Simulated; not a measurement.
**Carriers in TiO2**

Wanted: the gap, valleys, effective masses and constant-relaxation-time transport of TiO2.

Main program and level: unnamed code; DFT PBEsol, scalar-relativistic, plane waves, PAW; PAW set soft_1.

This is a report of a sequence of runs, with most program output left out.

### 1. Set-up

The structure is cubic, space group Pa-3 (No. 205). Conventional cell: a = 4.902 Å, b = 4.902 Å, c = 4.902 Å, α = 90.00°, β = 90.00°, γ = 90.00°. Nearest to Ti lie 6 O at 2.00 Å. Nearest to O lie 3 Ti at 2.00 Å. Farther neighbours and most contacts between anions are not listed.

As a file:

```cif
data_structure
_symmetry_space_group_name_H-M 'P 1'
_symmetry_Int_Tables_number 1
_cell_length_a 4.9019
_cell_length_b 4.9019
_cell_length_c 4.9019
_cell_angle_alpha 90.000
_cell_angle_beta 90.000
_cell_angle_gamma 90.000
_cell_volume 117.79
loop_
_atom_site_label
_atom_site_type_symbol
_atom_site_fract_x
_atom_site_fract_y
_atom_site_fract_z
_atom_site_occupancy
Ti1 Ti 0.50000 0.50000 0.00000 1
Ti2 Ti 0.50000 0.00000 0.50000 1
Ti3 Ti 0.00000 0.50000 0.50000 1
Ti4 Ti 0.00000 0.00000 0.00000 1
O5 O 0.15913 0.84087 0.34087 1
O6 O 0.84087 0.34087 0.15913 1
O7 O 0.34087 0.15913 0.84087 1
O8 O 0.65913 0.65913 0.65913 1
O9 O 0.84087 0.15913 0.65913 1
O10 O 0.15913 0.65913 0.84087 1
O11 O 0.65913 0.84087 0.15913 1
O12 O 0.34087 0.34087 0.34087 1
```

### 2. A first look on a coarse mesh

A cheap first run: it tells metal from semiconductor and sets the mesh and the occupations of what follows.

File input.yaml:

```yaml
crystal:
  lattice:
    - [4.901934, 0.0, 0.0]
    - [0.0, 4.901934, 0.0]
    - [0.0, 0.0, 4.901934]
  atoms:
    - { symbol: Ti, position: [0.5, 0.5, 0.0] }
    - { symbol: Ti, position: [0.5, 0.0, 0.5] }
    - { symbol: Ti, position: [0.0, 0.5, 0.5] }
    - { symbol: Ti, position: [0.0, 0.0, 0.0] }
    - { symbol: O, position: [0.159131, 0.840869, 0.340869] }
    - { symbol: O, position: [0.840869, 0.340869, 0.159131] }
    - { symbol: O, position: [0.340869, 0.159131, 0.840869] }
    - { symbol: O, position: [0.659131, 0.659131, 0.659131] }
    - { symbol: O, position: [0.840869, 0.159131, 0.659131] }
    - { symbol: O, position: [0.159131, 0.659131, 0.840869] }
    - { symbol: O, position: [0.659131, 0.840869, 0.159131] }
    - { symbol: O, position: [0.340869, 0.340869, 0.340869] }
kpoints:
  mp_grid: { grid: [4, 4, 4] }
hamiltonian:
  xc: pbesol
  pseudopotentials: { kind: paw, paw: { folder: soft_1 }, xc_functional: pbe }
scf:
  occupations: { method: gaussian, width: 0.1 }
output:
  forces: true
  stress: true
  eigenvalues: true
basis:
  ecutwfc: 600.0
```

Command:

```bash
$ dft run input.yaml --threads 8 --pin off --max-ram 16384MiB --backend cpu --events-out ev --progress --plain --runs-dir out
```

It took 1 s on 8 threads of Arm Neoverse V2, shared host; peak memory 0.84 GiB; 6.8 s of CPU time.

A gap read on the k-mesh alone can miss the band edges.

This step gave:

```yaml
free_energy: -14396.7850 eV
pressure: -8.750 GPa
energy_per_atom: -1199.7321 eV
volume_per_atom: 9.816 Å³/atom
vbm_k: 0, 0, 0
cbm_k: -0.5, -0.5, -0.5
gap_on_the_ground_state_mesh: 1.396 eV
direct_gap_on_the_ground_state_mesh: 1.694 eV
```

The cell starts stretched (-8.8 GPa), and the mesh shows a gap of 1.40 eV.

### 3. Rough relaxation

The start is far from rest, so a rough relaxation on the coarse mesh comes first.

input.yaml, as its differences from that of step 2:

```diff
@@ -31 +31,6 @@
   ecutwfc: 600.0
+relax:
+  adjacent_minimum: "off"
+  f_tol: 0.05
+  max_steps: 80
+  cell: { stress_tol: 0.5 }
```

It took 4.3 s on 8 threads; peak memory 0.86 GiB.

Relaxation path:

| step | energy less that of the first step (eV) | largest force component (eV/Å) | pressure (GPa) | volume (Å³) |
| --- | --- | --- | --- | --- |
| 1 | 0.0000 | 0.0228 | -8.75 | 117.79 |
| 2 | -0.1100 | 0.0094 | -2.14 | 114.60 |
| 3 | -0.1165 | 0.0009 | 0.13 | 113.62 |
| 4* | -0.1159 | 0.0009 | 0.13 | 113.62 |

Relaxation steps marked * repeat the geometry before them on a plane-wave basis chosen anew for their cell, so energy and pressure can jump there.

Forces are held to the 24 operations that the run works with; a distortion that breaks them can't arise in this run.

| conventional cell, symmetrised | before | after | change |
| --- | --- | --- | --- |
| a (Å) | 4.902 | 4.843 | -1.2 % |
| b (Å) | 4.902 | 4.843 | -1.2 % |
| c (Å) | 4.902 | 4.843 | -1.2 % |
| volume (Å³/atom) | 9.82 | 9.47 | -3.5 % |

The relaxed structure:

```cif
data_structure
_symmetry_space_group_name_H-M 'P 1'
_symmetry_Int_Tables_number 1
_cell_length_a 4.8434
_cell_length_b 4.8434
_cell_length_c 4.8434
_cell_angle_alpha 90.000
_cell_angle_beta 90.000
_cell_angle_gamma 90.000
_cell_volume 113.62
loop_
_atom_site_label
_atom_site_type_symbol
_atom_site_fract_x
_atom_site_fract_y
_atom_site_fract_z
_atom_site_occupancy
Ti1 Ti 0.50000 0.50000 0.00000 1
Ti2 Ti 0.50000 0.00000 0.50000 1
Ti3 Ti 0.00000 0.50000 0.50000 1
Ti4 Ti 0.00000 0.00000 0.00000 1
O5 O 0.15909 0.84091 0.34091 1
O6 O 0.84091 0.34091 0.15909 1
O7 O 0.34091 0.15909 0.84091 1
O8 O 0.65909 0.65909 0.65909 1
O9 O 0.84091 0.15909 0.65909 1
O10 O 0.15909 0.65909 0.84091 1
O11 O 0.65909 0.84091 0.15909 1
O12 O 0.34091 0.34091 0.34091 1
```

This step gave:

```
free energy                         : -14396.9009 eV
pressure                            : 0.1283 GPa
energy per atom                     : -1199.7417 eV
volume per atom                     : 9.468 Å³/atom
gap on the ground-state mesh        : 1.445 eV
direct gap on the ground-state mesh : 1.774 eV
```

The relaxation ends with a largest force component of 9.3e-4 eV/Å and a pressure of 0.13 GPa.

### 4. Relaxing the structure

Gaps and masses hang on the geometry, which is therefore relaxed at this level first.

File input.yaml:

```yaml
crystal:
  lattice:
    - [4.8433871607, 0.0, 0.0]
    - [0.0, 4.8433871607, 0.0]
    - [0.0, 0.0, 4.8433871607]
  atoms:
    - { symbol: Ti, position: [0.5, 0.5, 0.0] }
    - { symbol: Ti, position: [0.5, 0.0, 0.5] }
    - { symbol: Ti, position: [0.0, 0.5, 0.5] }
    - { symbol: Ti, position: [0.0, 0.0, 0.0] }
    - { symbol: O, position: [0.15909421, 0.84090579, 0.34090579] }
    - { symbol: O, position: [0.84090579, 0.34090579, 0.15909421] }
    - { symbol: O, position: [0.34090579, 0.15909421, 0.84090579] }
    - { symbol: O, position: [0.65909421, 0.65909421, 0.65909421] }
    - { symbol: O, position: [0.84090579, 0.15909421, 0.65909421] }
    - { symbol: O, position: [0.15909421, 0.65909421, 0.84090579] }
    - { symbol: O, position: [0.65909421, 0.84090579, 0.15909421] }
    - { symbol: O, position: [0.34090579, 0.34090579, 0.34090579] }
kpoints:
  mp_grid: { grid: [6, 6, 6] }
hamiltonian:
  xc: pbesol
  pseudopotentials: { kind: paw, paw: { folder: soft_1 }, xc_functional: pbe }
scf:
  occupations: { method: gaussian, width: 0.02 }
output:
  forces: true
  stress: true
  eigenvalues: true
  write_density: true
  write_potential: true
  elf: true
  volumetric_format: npy
basis:
  ecutwfc: 600.0
relax:
  adjacent_minimum: "off"
  f_tol: 0.005
  max_steps: 80
  cell: { stress_tol: 0.05 }
```

Wall time 7 s (8 threads); peak memory 0.92 GiB; 50 s of CPU time.

Little changed from the start: no atom moved by 0.005 Å and no cell edge by 0.1 %.

Numbers from this step:

- free energy: -14396.9021 eV
- pressure: 0.03094 GPa
- energy per atom: -1199.7418 eV
- volume per atom: 9.472 Å³/atom
- gap on the ground-state mesh: 1.446 eV
- direct gap on the ground-state mesh: 1.775 eV

Electrostatic potential energy in the ac plane at fractional y = 0.159, with atoms of O within 0.2 Å of it. With pseudopotentials it is smooth inside the atoms' cores, unlike the true potential.

Ten even steps from '0' (-27 eV) to '9' (15 eV), each cell a mean:
```
35762269999874
67830028999986
89830028998657
99973268995004
99999877882001
99999754684004
99998632478668
99998643579999
99999866789999
99999988899999
99999999999999
78899999999987
46899999999875
24789999999863
```
Columns run along a (4.8 Å; values clipped at the 3rd and 97th percentile), rows up along c (4.8 Å). Atoms in or near the plane, at fractional coordinates: O at (0.34, 0.84), O at (0.84, 0.66).

ELF in the ac plane at fractional y = 0.159, with atoms of O within 0.2 Å of it. It is the smooth field of the valence electrons, not physical close to the nuclei.

Values, 14 rows by 14 columns, each cell a mean:
```
0.28 0.17 0.31 0.74 0.78 0.79 0.79 0.55 0.13 0.04 0.06 0.07 0.09 0.20
0.10 0.12 0.52 0.79 0.55 0.53 0.78 0.65 0.18 0.08 0.26 0.36 0.29 0.16
0.21 0.13 0.55 0.79 0.58 0.56 0.77 0.59 0.15 0.25 0.64 0.76 0.74 0.56
0.50 0.13 0.36 0.73 0.79 0.79 0.72 0.37 0.12 0.49 0.78 0.71 0.70 0.79
0.64 0.17 0.14 0.43 0.60 0.51 0.27 0.10 0.11 0.58 0.79 0.49 0.45 0.77
0.61 0.16 0.05 0.09 0.13 0.10 0.15 0.19 0.13 0.40 0.78 0.72 0.71 0.81
0.36 0.08 0.05 0.09 0.10 0.11 0.28 0.37 0.22 0.18 0.59 0.75 0.76 0.69
0.10 0.04 0.08 0.22 0.30 0.20 0.26 0.31 0.16 0.06 0.22 0.35 0.36 0.26
0.04 0.04 0.11 0.33 0.54 0.43 0.22 0.13 0.05 0.03 0.06 0.08 0.08 0.06
0.07 0.05 0.11 0.32 0.57 0.58 0.34 0.11 0.04 0.05 0.13 0.24 0.27 0.18
0.11 0.04 0.07 0.19 0.37 0.42 0.27 0.10 0.05 0.09 0.29 0.51 0.55 0.36
0.10 0.04 0.03 0.07 0.12 0.13 0.09 0.05 0.04 0.11 0.35 0.57 0.53 0.28
0.22 0.10 0.04 0.10 0.16 0.16 0.11 0.05 0.04 0.10 0.29 0.41 0.30 0.22
0.39 0.21 0.12 0.41 0.63 0.63 0.50 0.22 0.05 0.06 0.14 0.16 0.14 0.29
```
Columns run along a (4.8 Å), rows up along c (4.8 Å). Atoms in or near the plane, at fractional coordinates: O at (0.34, 0.84), O at (0.84, 0.66).

Valence density in the ac plane at fractional y = 0.159, with atoms of O within 0.2 Å of it. It is the smooth field of the valence electrons, not physical close to the nuclei.

Values in e/Å³, 14 rows by 14 columns, each cell a mean:
```
0.8 0.5 0.5 1.2 2.7 2.8 1.3 0.4 0.1 0.1 0.1 0.2 0.3 0.6
0.4 0.3 0.7 2.4 6.3 6.5 2.7 0.6 0.2 0.1 0.2 0.3 0.4 0.4
0.3 0.2 0.6 2.2 5.9 6.1 2.6 0.6 0.2 0.2 0.6 1.3 1.4 0.8
0.5 0.2 0.3 1.0 2.4 2.5 1.2 0.4 0.2 0.4 1.7 4.2 4.5 2.0
0.6 0.2 0.2 0.3 0.6 0.6 0.5 0.3 0.3 0.7 2.8 6.9 7.3 3.1
0.4 0.1 0.1 0.1 0.2 0.3 0.5 0.6 0.4 0.6 1.8 4.1 4.4 1.9
0.2 0.1 0.1 0.1 0.2 0.4 0.9 1.0 0.6 0.4 0.7 1.2 1.2 0.7
0.1 0.1 0.1 0.2 0.4 0.6 0.9 0.9 0.4 0.2 0.2 0.3 0.3 0.2
0.1 0.1 0.1 0.3 0.5 0.6 0.6 0.4 0.2 0.1 0.1 0.1 0.1 0.1
0.1 0.1 0.1 0.3 0.4 0.5 0.4 0.2 0.1 0.1 0.1 0.2 0.2 0.2
0.2 0.1 0.1 0.2 0.3 0.3 0.2 0.1 0.1 0.1 0.2 0.4 0.4 0.3
0.3 0.2 0.1 0.1 0.1 0.1 0.1 0.1 0.1 0.1 0.3 0.5 0.6 0.5
0.6 0.3 0.2 0.1 0.2 0.2 0.1 0.1 0.1 0.1 0.2 0.4 0.6 0.7
1.1 0.6 0.3 0.4 0.6 0.6 0.3 0.2 0.1 0.1 0.2 0.3 0.5 0.9
```
Columns run along a (4.8 Å), rows up along c (4.8 Å). Atoms in or near the plane, at fractional coordinates: O at (0.34, 0.84), O at (0.84, 0.66).

### 5. Tighter thresholds

The runs that follow take small differences, which need a base closer to rest than an ordinary relaxation gives.

File input.yaml:

```yaml
crystal:
  lattice:
    - [4.8439971774, 0.0, 0.0]
    - [0.0, 4.8439971774, 0.0]
    - [0.0, 0.0, 4.8439971774]
  atoms:
    - { symbol: Ti, position: [0.5, 0.5, 0.0] }
    - { symbol: Ti, position: [0.5, 0.0, 0.5] }
    - { symbol: Ti, position: [0.0, 0.5, 0.5] }
    - { symbol: Ti, position: [0.0, 0.0, 0.0] }
    - { symbol: O, position: [0.1591489933, 0.8408510067, 0.3408510067] }
    - { symbol: O, position: [0.8408510067, 0.3408510067, 0.1591489933] }
    - { symbol: O, position: [0.3408510067, 0.1591489933, 0.8408510067] }
    - { symbol: O, position: [0.6591489933, 0.6591489933, 0.6591489933] }
    - { symbol: O, position: [0.8408510067, 0.1591489933, 0.6591489933] }
    - { symbol: O, position: [0.1591489933, 0.6591489933, 0.8408510067] }
    - { symbol: O, position: [0.6591489933, 0.8408510067, 0.1591489933] }
    - { symbol: O, position: [0.3408510067, 0.3408510067, 0.3408510067] }
kpoints:
  mp_grid: { grid: [6, 6, 6] }
hamiltonian:
  xc: pbesol
  pseudopotentials: { kind: paw, paw: { folder: soft_1 }, xc_functional: pbe }
scf:
  occupations: { method: fixed }
output:
  forces: true
  stress: true
  eigenvalues: true
basis:
  ecutwfc: 600.0
relax:
  adjacent_minimum: "off"
  f_tol: 0.001
  max_steps: 60
  cell: { stress_tol: 0.01 }
```

Wall time 6 s (8 threads); peak memory 0.92 GiB; 45 s of CPU time.

Little changed from the start: no atom moved by 0.005 Å and no cell edge by 0.1 %.

Numbers from this step:

| Item | Value |
| --- | --- |
| pressure | 0.007463 GPa |
| volume per atom | 9.473 Å³/atom |

### 6. Band mesh and path

Transport needs the bands over the whole zone. They are solved at fixed density on 10×10×10 points, with empty bands.

File input.yaml:

```yaml
crystal:
  lattice:
    - [4.8441480434, 0.0, 0.0]
    - [0.0, 4.8441480434, 0.0]
    - [0.0, 0.0, 4.8441480434]
  atoms:
    - { symbol: Ti, position: [0.5, 0.5, 0.0] }
    - { symbol: Ti, position: [0.5, 0.0, 0.5] }
    - { symbol: Ti, position: [0.0, 0.5, 0.5] }
    - { symbol: Ti, position: [0.0, 0.0, 0.0] }
    - { symbol: O, position: [0.1591616911, 0.8408383089, 0.3408383089] }
    - { symbol: O, position: [0.8408383089, 0.3408383089, 0.1591616911] }
    - { symbol: O, position: [0.3408383089, 0.1591616911, 0.8408383089] }
    - { symbol: O, position: [0.6591616911, 0.6591616911, 0.6591616911] }
    - { symbol: O, position: [0.8408383089, 0.1591616911, 0.6591616911] }
    - { symbol: O, position: [0.1591616911, 0.6591616911, 0.8408383089] }
    - { symbol: O, position: [0.6591616911, 0.8408383089, 0.1591616911] }
    - { symbol: O, position: [0.3408383089, 0.3408383089, 0.3408383089] }
kpoints:
  mp_grid: { grid: [6, 6, 6] }
  band_path:
    path:
      - [[0.0, 0.0, 0.0], [0.0, 0.5, 0.0], [0.5, 0.5, 0.0], [0.0, 0.0, 0.0], [0.5, 0.5, 0.5], [0.0, 0.5, 0.0]]
      - [[0.5, 0.5, 0.5], [0.5, 0.5, 0.0], [0.5, 0.0, 0.0]]
    npoints: 8
hamiltonian:
  xc: pbesol
  pseudopotentials: { kind: paw, paw: { folder: soft_1 }, xc_functional: pbe }
scf:
  occupations: { method: gaussian, width: 0.01 }
  n_extra_bands: 18
output:
  eigenvalues: true
  boltztrap: { nscf_kmesh: [10, 10, 10] }
basis:
  ecutwfc: 600.0
checkpoint:
  read: start.run
  write: ck
  compress: false
  write_wavefunctions: false
  write_every: 100000
```

It took 8.2 s on 8 threads; peak memory 1 GiB; 63 s of CPU time.

The electronic bands at the labelled points (eV, zero at the Fermi level of the run; v1 is the highest filled band, c1 the lowest empty one):

| point | v4 | v3 | v2 | v1 | c1 | c2 | c3 | c4 |
| --- | --- | --- | --- | --- | --- | --- | --- | --- |
| Γ | -1.31 | -0.72 | -0.72 | -0.72 | 1.05 | 1.05 | 1.05 | 1.33 |
| halfway | -1.76 | -0.96 | -0.93 | -0.91 | 1.35 | 1.36 | 1.37 | 1.43 |
| X | -1.51 | -1.51 | -1.00 | -1.00 | 1.50 | 1.50 | 1.65 | 1.65 |
| halfway | -1.68 | -1.68 | -1.43 | -1.43 | 1.38 | 1.38 | 1.40 | 1.40 |
| M | -1.64 | -1.64 | -1.64 | -1.64 | 1.40 | 1.40 | 1.40 | 1.40 |
| halfway | -1.94 | -1.43 | -1.13 | -1.08 | 1.14 | 1.34 | 1.51 | 1.53 |
| Γ | -1.31 | -0.72 | -0.72 | -0.72 | 1.05 | 1.05 | 1.05 | 1.33 |
| halfway | -1.63 | -1.48 | -1.48 | -1.34 | 1.09 | 1.09 | 1.52 | 1.64 |
| R | -2.08 | -2.08 | -2.08 | -2.08 | 0.72 | 0.72 | 0.72 | 0.72 |
| halfway | -1.65 | -1.65 | -1.53 | -1.53 | 1.10 | 1.10 | 1.39 | 1.39 |
| X | -1.51 | -1.51 | -1.00 | -1.00 | 1.50 | 1.50 | 1.65 | 1.65 |
| jump to R | -2.08 | -2.08 | -2.08 | -2.08 | 0.72 | 0.72 | 0.72 | 0.72 |
| halfway | -1.77 | -1.77 | -1.77 | -1.77 | 1.12 | 1.12 | 1.12 | 1.12 |
| M | -1.64 | -1.64 | -1.64 | -1.64 | 1.40 | 1.40 | 1.40 | 1.40 |
| halfway | -1.61 | -1.61 | -1.18 | -1.18 | 1.22 | 1.22 | 1.56 | 1.56 |
| X1 | -1.51 | -1.51 | -1.00 | -1.00 | 1.50 | 1.50 | 1.65 | 1.65 |

On this path the gap is indirect, 1.45 eV, with the valence top at Γ and the conduction bottom at R. The least direct gap is 1.78 eV.

### 7. Effective masses

The curvature is taken from levels at small steps around each extremum, in 13 directions and at two step lengths.

input.yaml, as its differences from that of step 6:

```diff
@@ -20,7 +20,2 @@
   mp_grid: { grid: [6, 6, 6] }
-  band_path:
-    path:
-      - [[0.0, 0.0, 0.0], [0.0, 0.5, 0.0], [0.5, 0.5, 0.0], [0.0, 0.0, 0.0], [0.5, 0.5, 0.5], [0.0, 0.5, 0.0]]
-      - [[0.5, 0.5, 0.5], [0.5, 0.5, 0.0], [0.5, 0.0, 0.0]]
-    npoints: 8
 hamiltonian:
@@ -33,3 +28,13 @@
   eigenvalues: true
-  boltztrap: { nscf_kmesh: [10, 10, 10] }
+  eigenstates:
+    kpoints:
+      - [-0.5, -0.5, -0.5]
+      - [-0.493832239, -0.5, -0.5]
+      - [-0.5, -0.493832239, -0.5]
+      - [-0.5, -0.5, -0.493832239]
+      - [-0.495638734, -0.495638734, -0.5]
+      - [-0.495638734, -0.504361266, -0.5]
+      - [-0.495638734, -0.5, -0.495638734]
+      - [-0.495638734, -0.5, -0.504361266]
+      [... 151 more points cut here ...]
 basis:
```

Wall time 11 s (8 threads); peak memory 1.4 GiB.

This step gave:

```yaml
gap: 1.446 eV
least_direct_gap_at_the_extrema: 1.775 eV
```

Principal masses from central differences at 0.008 and 0.03 1/Å; none where several bands meet, where no mass tensor could be fitted or where the gap at the point is too small for a parabola. Band extrema:

| band | point | k1 | k2 | k3 | valleys in the zone | degeneracy | E - E_VBM (eV) | direct gap there (eV) | m1 (m_e) | m2 (m_e) | m3 (m_e) | DOS mass of one valley (m_e) | conductivity mass (m_e) | non-parabolicity (1/eV) |
| --- | --- | --- | --- | --- | --- | --- | --- | --- | --- | --- | --- | --- | --- | --- |
| conduction | R | -0.5 | -0.5 | -0.5 | 1 | 4 | 1.446 | 2.798 | - | - | - | - | - | - |
| conduction | Γ | 0 | 0 | 0 | 1 | 3 | 1.775 | 1.775 | - | - | - | - | - | - |
| valence | Γ | 0 | 0 | 0 | 1 | 3 | 0 | 1.775 | - | - | - | - | - | - |

Cartesian directions of the cell. Directional masses, by row:

| band | point | branch from the edge | offset from the edge (eV) | m along 100 (m_e) | m along 010 (m_e) | m along 001 (m_e) | m along 110 (m_e) | m along 101 (m_e) | m along 011 (m_e) | m along 111 (m_e) |
| --- | --- | --- | --- | --- | --- | --- | --- | --- | --- | --- |
| conduction | R | 1 | 0 | 0.754 | 0.754 | 0.754 | 1.29 | 1.29 | 1.29 | 1.45 |
| conduction | R | 2 | 0 | 0.754 | 0.754 | 0.754 | 1.29 | 1.29 | 1.29 | 1.45 |
| conduction | R | 3 | 0 | 0.754 | 0.754 | 0.754 | 0.531 | 0.531 | 0.531 | 0.508 |
| conduction | Γ | 1 | 0 | 1.02 | 1.02 | 1.02 | 3.77 | 3.77 | 3.77 | 1.75 |
| conduction | Γ | 2 | 0 | 0.909 | 0.909 | 0.909 | 0.847 | 0.847 | 0.847 | 1.75 |
| conduction | Γ | 3 | 0 | 0.788 | 0.788 | 0.788 | 0.524 | 0.524 | 0.524 | 0.451 |
| valence | Γ | 1 | 0 | 1.42 | 1.42 | 1.42 | 1.39 | 1.39 | 1.39 | 0.807 |
| valence | Γ | 2 | 0 | 1.36 | 1.36 | 1.36 | 0.633 | 0.633 | 0.633 | 0.707 |
| valence | Γ | 3 | 0 | 0.379 | 0.379 | 0.379 | 0.565 | 0.565 | 0.565 | 0.707 |

Band alignment, in eV, zero at the valence-band maximum:

|  | energy (eV) |
| --- | --- |
| conduction R | 1.45 |
| conduction R | 1.45 |
| conduction R | 1.45 |
| conduction Γ | 1.77 |
| conduction Γ | 1.77 |
| conduction Γ | 1.77 |
| valence Γ | 0.00 |
| valence Γ | 0.00 |
| valence Γ | 0.00 |

The refined gap is 1.446 eV, within a few meV of the value on the ground-state mesh. The valence top is threefold here, which spin–orbit coupling would split.

[end of part 1 of 2]

[Launcher and loader lines and one remark on files are left out of these logs.]

[Logs are printed without paths, hosts, clocks, repeated set-up lines and the standing remarks that a program may print on its own settings, such as how far it seeks lower states.]

[Hosts, paths, dates, database ids (printed as entryN), source tags and the programs' standing remarks are cut or masked in the printed files.]
